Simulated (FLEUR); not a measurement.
**Does GdB6 carry moments in FLEUR?**

Wanted: the moments of GdB6 and the energy gained by spin polarisation.

Main program and level: FLEUR MaX-R8.1; PBE with U = 6 eV on Gd f; all-electron FLAPW, Dirac cores, scalar-relativistic bands.

### 1. The structure

It takes space group Pm-3m (No. 221, cubic). Conventional cell: a = 4.112 Å, b = 4.112 Å, c = 4.112 Å, α = 90.00°, β = 90.00°, γ = 90.00°. Nearest to Gd lie 24 B at 3.03 Å. Nearest to B lie 6 B at 1.70 to 2.41 Å and 4 Gd at 3.03 Å. Farther neighbours are not listed.

As a file:

```cif
data_structure
_symmetry_space_group_name_H-M 'P 1'
_symmetry_Int_Tables_number 1
_cell_length_a 4.1120
_cell_length_b 4.1120
_cell_length_c 4.1120
_cell_angle_alpha 90.000
_cell_angle_beta 90.000
_cell_angle_gamma 90.000
_cell_volume 69.53
loop_
_atom_site_label
_atom_site_type_symbol
_atom_site_fract_x
_atom_site_fract_y
_atom_site_fract_z
_atom_site_occupancy
Gd1 Gd 0.00000 0.00000 0.00000 1
B2 B 0.20700 0.50000 0.50000 1
B3 B 0.50000 0.20700 0.50000 1
B4 B 0.79300 0.50000 0.50000 1
B5 B 0.50000 0.79300 0.50000 1
B6 B 0.50000 0.50000 0.20700 1
B7 B 0.50000 0.50000 0.79300 1
```

### 2. Start 1: ferro +

The parallel start is the test of whether parallel moments hold. A Hubbard U acts on the open shell, since semilocal functionals spread its electrons too much.

The file n_mmp_mat seeds the f occupations with whole cubic orbitals by Hund's first rule, so that the U acts from the first pass. inpgen writes inp.xml from crystal.txt; cutoffs, mixing, functional, smearing and local orbitals are then set in the file. The k list default-1 (kpts.xml, not shown) is a Γ-centred 8×8×8 mesh; where the ranks do not divide the number of points, some are split in two of half the weight.

inp.xml

```
<?xml version="1.0" encoding="UTF-8" standalone="no"?>
<fleurInput fleurInputVersion="0.39">
   <comment>
      GdB6
   </comment>
   <calculationSetup>
      <cutoffs Kmax="3.82" Gmax="11.5" GmaxXC="11.5" numbands="0"/>
      <scfLoop itmax="120" minDistance="0.0001" maxIterBroyd="15" imix="Anderson" alpha="0.05" precondParam="0.0" spinf="2.0" sdNocoIR="T"/>
      <coreElectrons ctail="T" frcor="F" kcrel="0" coretail_lmax="0"/>
      <xcFunctional name="pbe" relativisticCorrections="F"/>
      <magnetism jspins="2"/>
      <soc l_soc="F" theta="0.0" phi="0.0" spav="F"/>
      <expertModes spex="0" secvar="F"/>
      <geometryOptimization l_f="F" forcealpha="1.0" forcemix="BFGS" epsdisp="0.00001" epsforce="0.00001"/>
      <ldaU l_linMix="F" mixParam="0.05" spinf="1.0"/>
   </calculationSetup>
   <cell>
      <bzIntegration valenceElectrons="36.0" mode="hist" fermiSmearingEnergy="0.00183747">
         <kPointListSelection listName="default-1"/>
         <xi:include xmlns:xi="http://www.w3.org/2001/XInclude" href="kpts.xml"> </xi:include>
      </bzIntegration>
      <xi:include xmlns:xi="http://www.w3.org/2001/XInclude" href="sym.xml"> </xi:include>
      <bulkLattice scale="1.0">
         <bravaisMatrix>
            <row-1>    7.7705538243551997     0.0000000000000000     0.0000000000000000</row-1>
            <row-2>    0.0000000000000000     7.7705538243551997     0.0000000000000000</row-2>
            <row-3>    0.0000000000000000     0.0000000000000000     7.7705538243551997</row-3>
         </bravaisMatrix>
      </bulkLattice>
   </cell>
   <atomSpecies>
      <species name="Gadolinium7.001" element="Gd" atomicNumber="64">
         <mtSphere radius="2.8" gridPoints="925" logIncrement="0.014"/>
         <atomicCutoffs lmax="10" lnonsphr="8"/>
         <electronConfig flipSpins="F">
            <coreConfig>(1s1/2) (2s1/2) (2p1/2) (2p3/2) (3s1/2) (3p1/2) (3p3/2) (4s1/2) (3d3/2) (3d5/2) (4p1/2) (4p3/2) (4d3/2) (4d5/2)</coreConfig>
            <valenceConfig>(5s1/2) (5p1/2) (5p3/2) (6s1/2) (4f5/2) (4f7/2) (5d3/2) (5d5/2)</valenceConfig>
            <stateOccupation state="(4f5/2)" spinUp="2.5005" spinDown="0.4995"/>
            <stateOccupation state="(4f7/2)" spinUp="4.0" spinDown="0.0"/>
            <stateOccupation state="(5d3/2)" spinUp="0.4" spinDown="0.0"/>
            <stateOccupation state="(5d5/2)" spinUp="0.6" spinDown="0.0"/>
         </electronConfig>
         <energyParameters s="6" p="6" d="5" f="4"/>
         <ldaU l="3" U="6.0" J="0.0" l_amf="F"/>
         <lo type="SCLO" l="0" n="5" eDeriv="0"/>
         <lo type="SCLO" l="1" n="5" eDeriv="0"/>
      </species>
      <species name="Boron (B)" element="B" atomicNumber="5">
         <mtSphere radius="1.57" gridPoints="519" logIncrement="0.02"/>
         <atomicCutoffs lmax="6" lnonsphr="4"/>
         <electronConfig flipSpins="F">
            <coreConfig>(1s1/2)</coreConfig>
            <valenceConfig>(2s1/2) (2p1/2) (2p3/2)</valenceConfig>
            <stateOccupation state="(2p1/2)" spinUp="0.166667" spinDown="0.166667"/>
            <stateOccupation state="(2p3/2)" spinUp="0.333333" spinDown="0.333333"/>
         </electronConfig>
         <energyParameters s="2" p="2" d="3" f="4"/>
      </species>
   </atomSpecies>
   <atomGroups>
      <atomGroup species="Gadolinium7.001">
         <relPos label="                   1">.0000000000 .0000000000 .0000000000</relPos>
         <force calculate="T" relaxXYZ="TTT"/>
      </atomGroup>
      <atomGroup species="Boron (B)">
         <relPos label="                   2">.2070000000 1.000/2.000 1.000/2.000</relPos>
         <relPos label="                   3">1.000/2.000 .2070000000 1.000/2.000</relPos>
         <relPos label="                   4">-.2070000000 1.000/2.000 1.000/2.000</relPos>
         <relPos label="                   5">1.000/2.000 -.2070000000 1.000/2.000</relPos>
         <relPos label="                   6">1.000/2.000 1.000/2.000 .2070000000</relPos>
         <relPos label="                   7">1.000/2.000 1.000/2.000 -.2070000000</relPos>
         <force calculate="T" relaxXYZ="TTT"/>
      </atomGroup>
   </atomGroups>
   <output dos="F" band="F" slice="F">
      <bandDOS minEnergy="-.5*Htr" maxEnergy="0.5*Htr" sigma="0.015" storeEVData="T"/>
      <plotting iplot="0" polar="F">
         <plot TwoD="T" vec1="  1.0  0.0  0.0" vec2="  0.0  1.0  0.0" vec3="  0.0  0.0  1.0" zero="  0.0  0.0  0.0" file="plot"/>
      </plotting>
      <moessbauerParams electricFieldGradient="F" isomerShift="F" coreHyperfine="F" valenceHyperfine="F"/>
   </output>
</fleurInput>
```

crystal.txt

```
GdB6
&input film=F cartesian=F /
4.11200000000  0.00000000000  0.00000000000
0.00000000000  4.11200000000  0.00000000000
0.00000000000  0.00000000000  4.11200000000
1.8897261246
1.0 1.0 1.0

7
64 0.00000000000  0.00000000000  0.00000000000 : 7.001
5 0.20700000000  0.50000000000  0.50000000000
5 0.50000000000  0.20700000000  0.50000000000
5 0.79300000000  0.50000000000  0.50000000000
5 0.50000000000  0.79300000000  0.50000000000
5 0.50000000000  0.50000000000  0.20700000000
5 0.50000000000  0.50000000000  0.79300000000

&kpt div1=8 div2=8 div3=8 gamma=T /
```

On the command line:

```bash
$ OMP_NUM_THREADS=1 inpgen -f crystal.txt > inpgen.log  # inp.xml is then edited as shown
$ OMP_NUM_THREADS=1 mpirun -n 4 fleur_MPI > fleur.log
```

The log of the run:

```text
Welcome to FLEUR        (www.flapw.de)
      MaX-Release 8.1          (www.max-centre.eu)

 ========== k-point set info ==========
 Selected k-point list: default-1
 k-point list type: mesh
 0 x 0 x 0
 Number of k points: 36

 ------------Calculation Setup---------------------------
 Number of MPI-tasks      :            4
 Number of PE/node        :            4
 Number of OMP-threads    :            1
 k-points in parallel     :            4
 pe's per k-point         :            1
 No of k-point loops      :            9
 Eigenvalue solver        :       lapack
 Number of basis functions:          508
 Approximate size of matrices (H+S) per k-point:         0.004 GB
 --------------------------------------------------------
 Iteration:     1   Distance:      20.93062075 me/bohr^3
 Iteration:     2   Distance:      18.86782775 me/bohr^3
 Iteration:     3   Distance:      14.52475081 me/bohr^3
 Iteration:     4   Distance:       9.53661880 me/bohr^3
 Iteration:     5   Distance:       8.17445218 me/bohr^3
 Iteration:     6   Distance:       4.90856895 me/bohr^3
 Iteration:     7   Distance:       2.62984510 me/bohr^3
 Iteration:     8   Distance:       1.82674973 me/bohr^3
 Iteration:     9   Distance:       1.66328730 me/bohr^3
 Iteration:    10   Distance:       1.20803950 me/bohr^3
 Iteration:    11   Distance:       0.77858692 me/bohr^3
 Iteration:    12   Distance:       0.72550304 me/bohr^3
 Iteration:    13   Distance:       0.42277678 me/bohr^3
 Iteration:    14   Distance:       0.42647874 me/bohr^3
 Iteration:    15   Distance:       0.18762592 me/bohr^3
 Iteration:    16   Distance:       0.18792950 me/bohr^3
 Iteration:    17   Distance:       0.18141347 me/bohr^3
 Iteration:    18   Distance:       0.02134545 me/bohr^3
 Iteration:    19   Distance:       0.02135111 me/bohr^3
 Iteration:    20   Distance:       0.00518799 me/bohr^3
 Iteration:    21   Distance:       0.00121419 me/bohr^3
 Iteration:    22   Distance:       0.00253005 me/bohr^3
 Iteration:    23   Distance:       0.00060330 me/bohr^3
 Iteration:    24   Distance:       0.00013677 me/bohr^3
 Iteration:    25   Distance:       0.00013479 me/bohr^3
 Iteration:    26   Distance:       0.00001290 me/bohr^3

 ********************************************************************
 Run finished successfully
 Stop message:
   all done
 ********************************************************************

--- out.xml (last complete iteration) ---
<iteration numberForCurrentRun="   26" overallNumber="   26">
         [... left out ...]
         <bandgap value="0.1024204881" units="eV"/>
         <sumValenceSingleParticleEnergies value="-2.4663302914" units="Htr"/>
         <FermiEnergy value="0.3809273769" units="Htr"/>
         <valenceDensity>
            <mtCharges spin="1">
               <mtCharge atomType="1" total="11.4498802" s="1.0469083" p="2.9800211" d="0.4283887" f="6.9902358"/>
               <mtCharge atomType="2" total="0.8192170" s="0.2623969" p="0.5338068" d="0.0204508" f="0.0022219"/>
            </mtCharges>
            <mtCharges spin="2">
               <mtCharge atomType="1" total="4.3977606" s="1.0400720" p="2.9595218" d="0.3312744" f="0.0626035"/>
               <mtCharge atomType="2" total="0.8253188" s="0.2636278" p="0.5386167" d="0.0204732" f="0.0022555"/>
            </mtCharges>
            <spinDependentCharge spin="1" total="21.5290998" interstitial="5.1639178" mtSpheres="16.3651820"/>
            <spinDependentCharge spin="2" total="14.4709002" interstitial="5.1212267" mtSpheres="9.3496735"/>
            <totalCharge value="36.0000000000"/>
         </valenceDensity>
         [... left out ...]
         <allElectronCharges>
            <spinDependentCharge spin="1" total="50.5290998" interstitial="5.1649099" mtSpheres="45.3641899"/>
            <spinDependentCharge spin="2" total="43.4709002" interstitial="5.1222205" mtSpheres="38.3486797"/>
            <totalCharge value="93.9999999645"/>
         </allElectronCharges>
         <magneticMomentsInMTSpheres units="muBohr">
            <globalMagMoment atomType="1" vec="0.00000   0.00000   7.05212"/>
            <localMagMoment atomType="1" vec="0.00000   0.00000   7.05212"/>
            <globalMagMoment atomType="2" vec="0.00000   0.00000  -0.00610"/>
            <localMagMoment atomType="2" vec="0.00000   0.00000  -0.00610"/>
         </magneticMomentsInMTSpheres>
         <moessbauerParams unitsHFF="kG" unitsIS="e/bohr^3" unitsEFG="Htr/bohr^2">
         </moessbauerParams>
         <totalEnergy value="   -11429.7449450872" units="Htr">
            <sumOfEigenvalues value="    -7013.5343268878">
               <coreElectrons value="-7011.0679965965"/>
               <valenceElectrons value="-2.4663302914"/>
            </sumOfEigenvalues>
            <densityCoulombPotentialIntegral value="-19104.5536443975"/>
            <densityEffectivePotentialIntegral value="-19463.5183703775"/>
            <chargeDenXCDenIntegral value="-275.0593950151"/>
            <FockExchangeEnergyValence value="0.0000000000"/>
            <FockExchangeEnergyCore value="0.0000000000"/>
            <atomTypeDependentContributions atomType="1">
               <electronNucleiInteractionDifferentMTs value="13839.8717522815"/>
               <MadelungTerm value="-33.6298609007"/>
            </atomTypeDependentContributions>
            <atomTypeDependentContributions atomType="2">
               <electronNucleiInteractionDifferentMTs value="165.0051456371"/>
               <MadelungTerm value="-14.6556641144"/>
            </atomTypeDependentContributions>
            <dftUCorrection value="-0.7696515708"/>
            <tkbTimesEntropy value="0.0001850683"/>
            <freeEnergy value="-11429.7451301555"/>
            <extrapolationTo0K value="-11429.7450376213"/>
         </totalEnergy>
         <ldaUDensityMatrix>
            <densityMatrixFor spin="1" atomType="1" uIndex="1" l="3" U="6.00000000" J="0.00000000">
               (+0.99793,+0.00000) (+0.00000,+0.00000) (+0.00000,+0.00000) (+0.00000,+0.00000) (-0.00074,+0.00000) (+0.00000,+0.00000) (+0.00000,+0.00000)
               (+0.00000,+0.00000) (+1.00019,+0.00000) (+0.00000,+0.00000) (+0.00000,+0.00000) (+0.00000,+0.00000) (-0.00131,+0.00000) (+0.00000,+0.00000)
               (+0.00000,+0.00000) (+0.00000,+0.00000) (+0.99831,+0.00000) (+0.00000,+0.00000) (+0.00000,+0.00000) (+0.00000,+0.00000) (-0.00074,+0.00000)
               (+0.00000,+0.00000) (+0.00000,+0.00000) (+0.00000,+0.00000) (+0.99736,+0.00000) (+0.00000,+0.00000) (+0.00000,+0.00000) (+0.00000,+0.00000)
               (-0.00074,+0.00000) (+0.00000,+0.00000) (+0.00000,+0.00000) (+0.00000,+0.00000) (+0.99831,+0.00000) (+0.00000,+0.00000) (+0.00000,+0.00000)
               (+0.00000,+0.00000) (-0.00131,+0.00000) (+0.00000,+0.00000) (+0.00000,+0.00000) (+0.00000,+0.00000) (+1.00019,+0.00000) (+0.00000,+0.00000)
               (+0.00000,+0.00000) (+0.00000,+0.00000) (-0.00074,+0.00000) (+0.00000,+0.00000) (+0.00000,+0.00000) (+0.00000,+0.00000) (+0.99793,+0.00000)
            </densityMatrixFor>
            <densityMatrixFor spin="2" atomType="1" uIndex="1" l="3" U="6.00000000" J="0.00000000">
               (+0.00783,+0.00000) (+0.00000,+0.00000) (+0.00000,+0.00000) (+0.00000,+0.00000) (-0.00159,+0.00000) (+0.00000,+0.00000) (+0.00000,+0.00000)
               (+0.00000,+0.00000) (+0.01152,+0.00000) (+0.00000,+0.00000) (+0.00000,+0.00000) (+0.00000,+0.00000) (-0.00164,+0.00000) (+0.00000,+0.00000)
               (+0.00000,+0.00000) (+0.00000,+0.00000) (+0.00865,+0.00000) (+0.00000,+0.00000) (+0.00000,+0.00000) (+0.00000,+0.00000) (-0.00159,+0.00000)
               (+0.00000,+0.00000) (+0.00000,+0.00000) (+0.00000,+0.00000) (+0.00660,+0.00000) (+0.00000,+0.00000) (+0.00000,+0.00000) (+0.00000,+0.00000)
               (-0.00159,+0.00000) (+0.00000,+0.00000) (+0.00000,+0.00000) (+0.00000,+0.00000) (+0.00865,+0.00000) (+0.00000,+0.00000) (+0.00000,+0.00000)
               (+0.00000,+0.00000) (-0.00164,+0.00000) (+0.00000,+0.00000) (+0.00000,+0.00000) (+0.00000,+0.00000) (+0.01152,+0.00000) (+0.00000,+0.00000)
               (+0.00000,+0.00000) (+0.00000,+0.00000) (-0.00159,+0.00000) (+0.00000,+0.00000) (+0.00000,+0.00000) (+0.00000,+0.00000) (+0.00783,+0.00000)
            </densityMatrixFor>
         </ldaUDensityMatrix>
         <ldaUDensityMatrixConvergence>
            <distance spin="1" distance="0.000000"/>
            <distance spin="2" distance="0.000001"/>
         </ldaUDensityMatrixConvergence>
         <densityConvergence units="me/bohr^3">
            <chargeDensity spin="1" distance="0.0000038819"/>
            <chargeDensity spin="2" distance="0.0000101458"/>
            <overallChargeDensity distance="0.0000129029"/>
            <spinDensity distance="0.0000083384"/>
         </densityConvergence>
      </iteration>
```

Elapsed: 40 s, on 4 MPI ranks of Intel Xeon Platinum 8488C (Sapphire Rapids), shared host; peak memory 0.29 GiB.

Spin moment in the muffin-tin sphere by atom:

| atom | spin moment in the muffin-tin sphere (μB) |
| --- | --- |
| Gd1 | 7.05 |
| B2 | -0.01 |
| B3 | -0.01 |
| B4 | -0.01 |
| B5 | -0.01 |
| B6 | -0.01 |
| B7 | -0.01 |

Numbers from this step:

| Item | Value |
| --- | --- |
| free energy | -311019.2094 eV |
| program's band gap on this mesh (in a metal only a level spacing) | 0.1024 eV |
| magnetization | 7.058 μB |
| final state | ferromagnetic |

After 26 cycles the largest moment stands at 7.05 μB.

(Continued in part 2 of 2.)

[Logs and program files are shortened in this print: banners, set-up blocks, solver, clock and traceback lines can be left out without a mark of their own.]

[Logs are printed without paths, hosts, clocks, repeated set-up lines and the standing remarks that a program may print on its own settings, such as how far it seeks lower states.]

[Hosts, paths, dates, database ids (printed as entryN), source tags and the programs' standing remarks are cut or masked in the printed files.]

[Where a cell is said to come from a database of computed structures, the database is the Materials Project.]
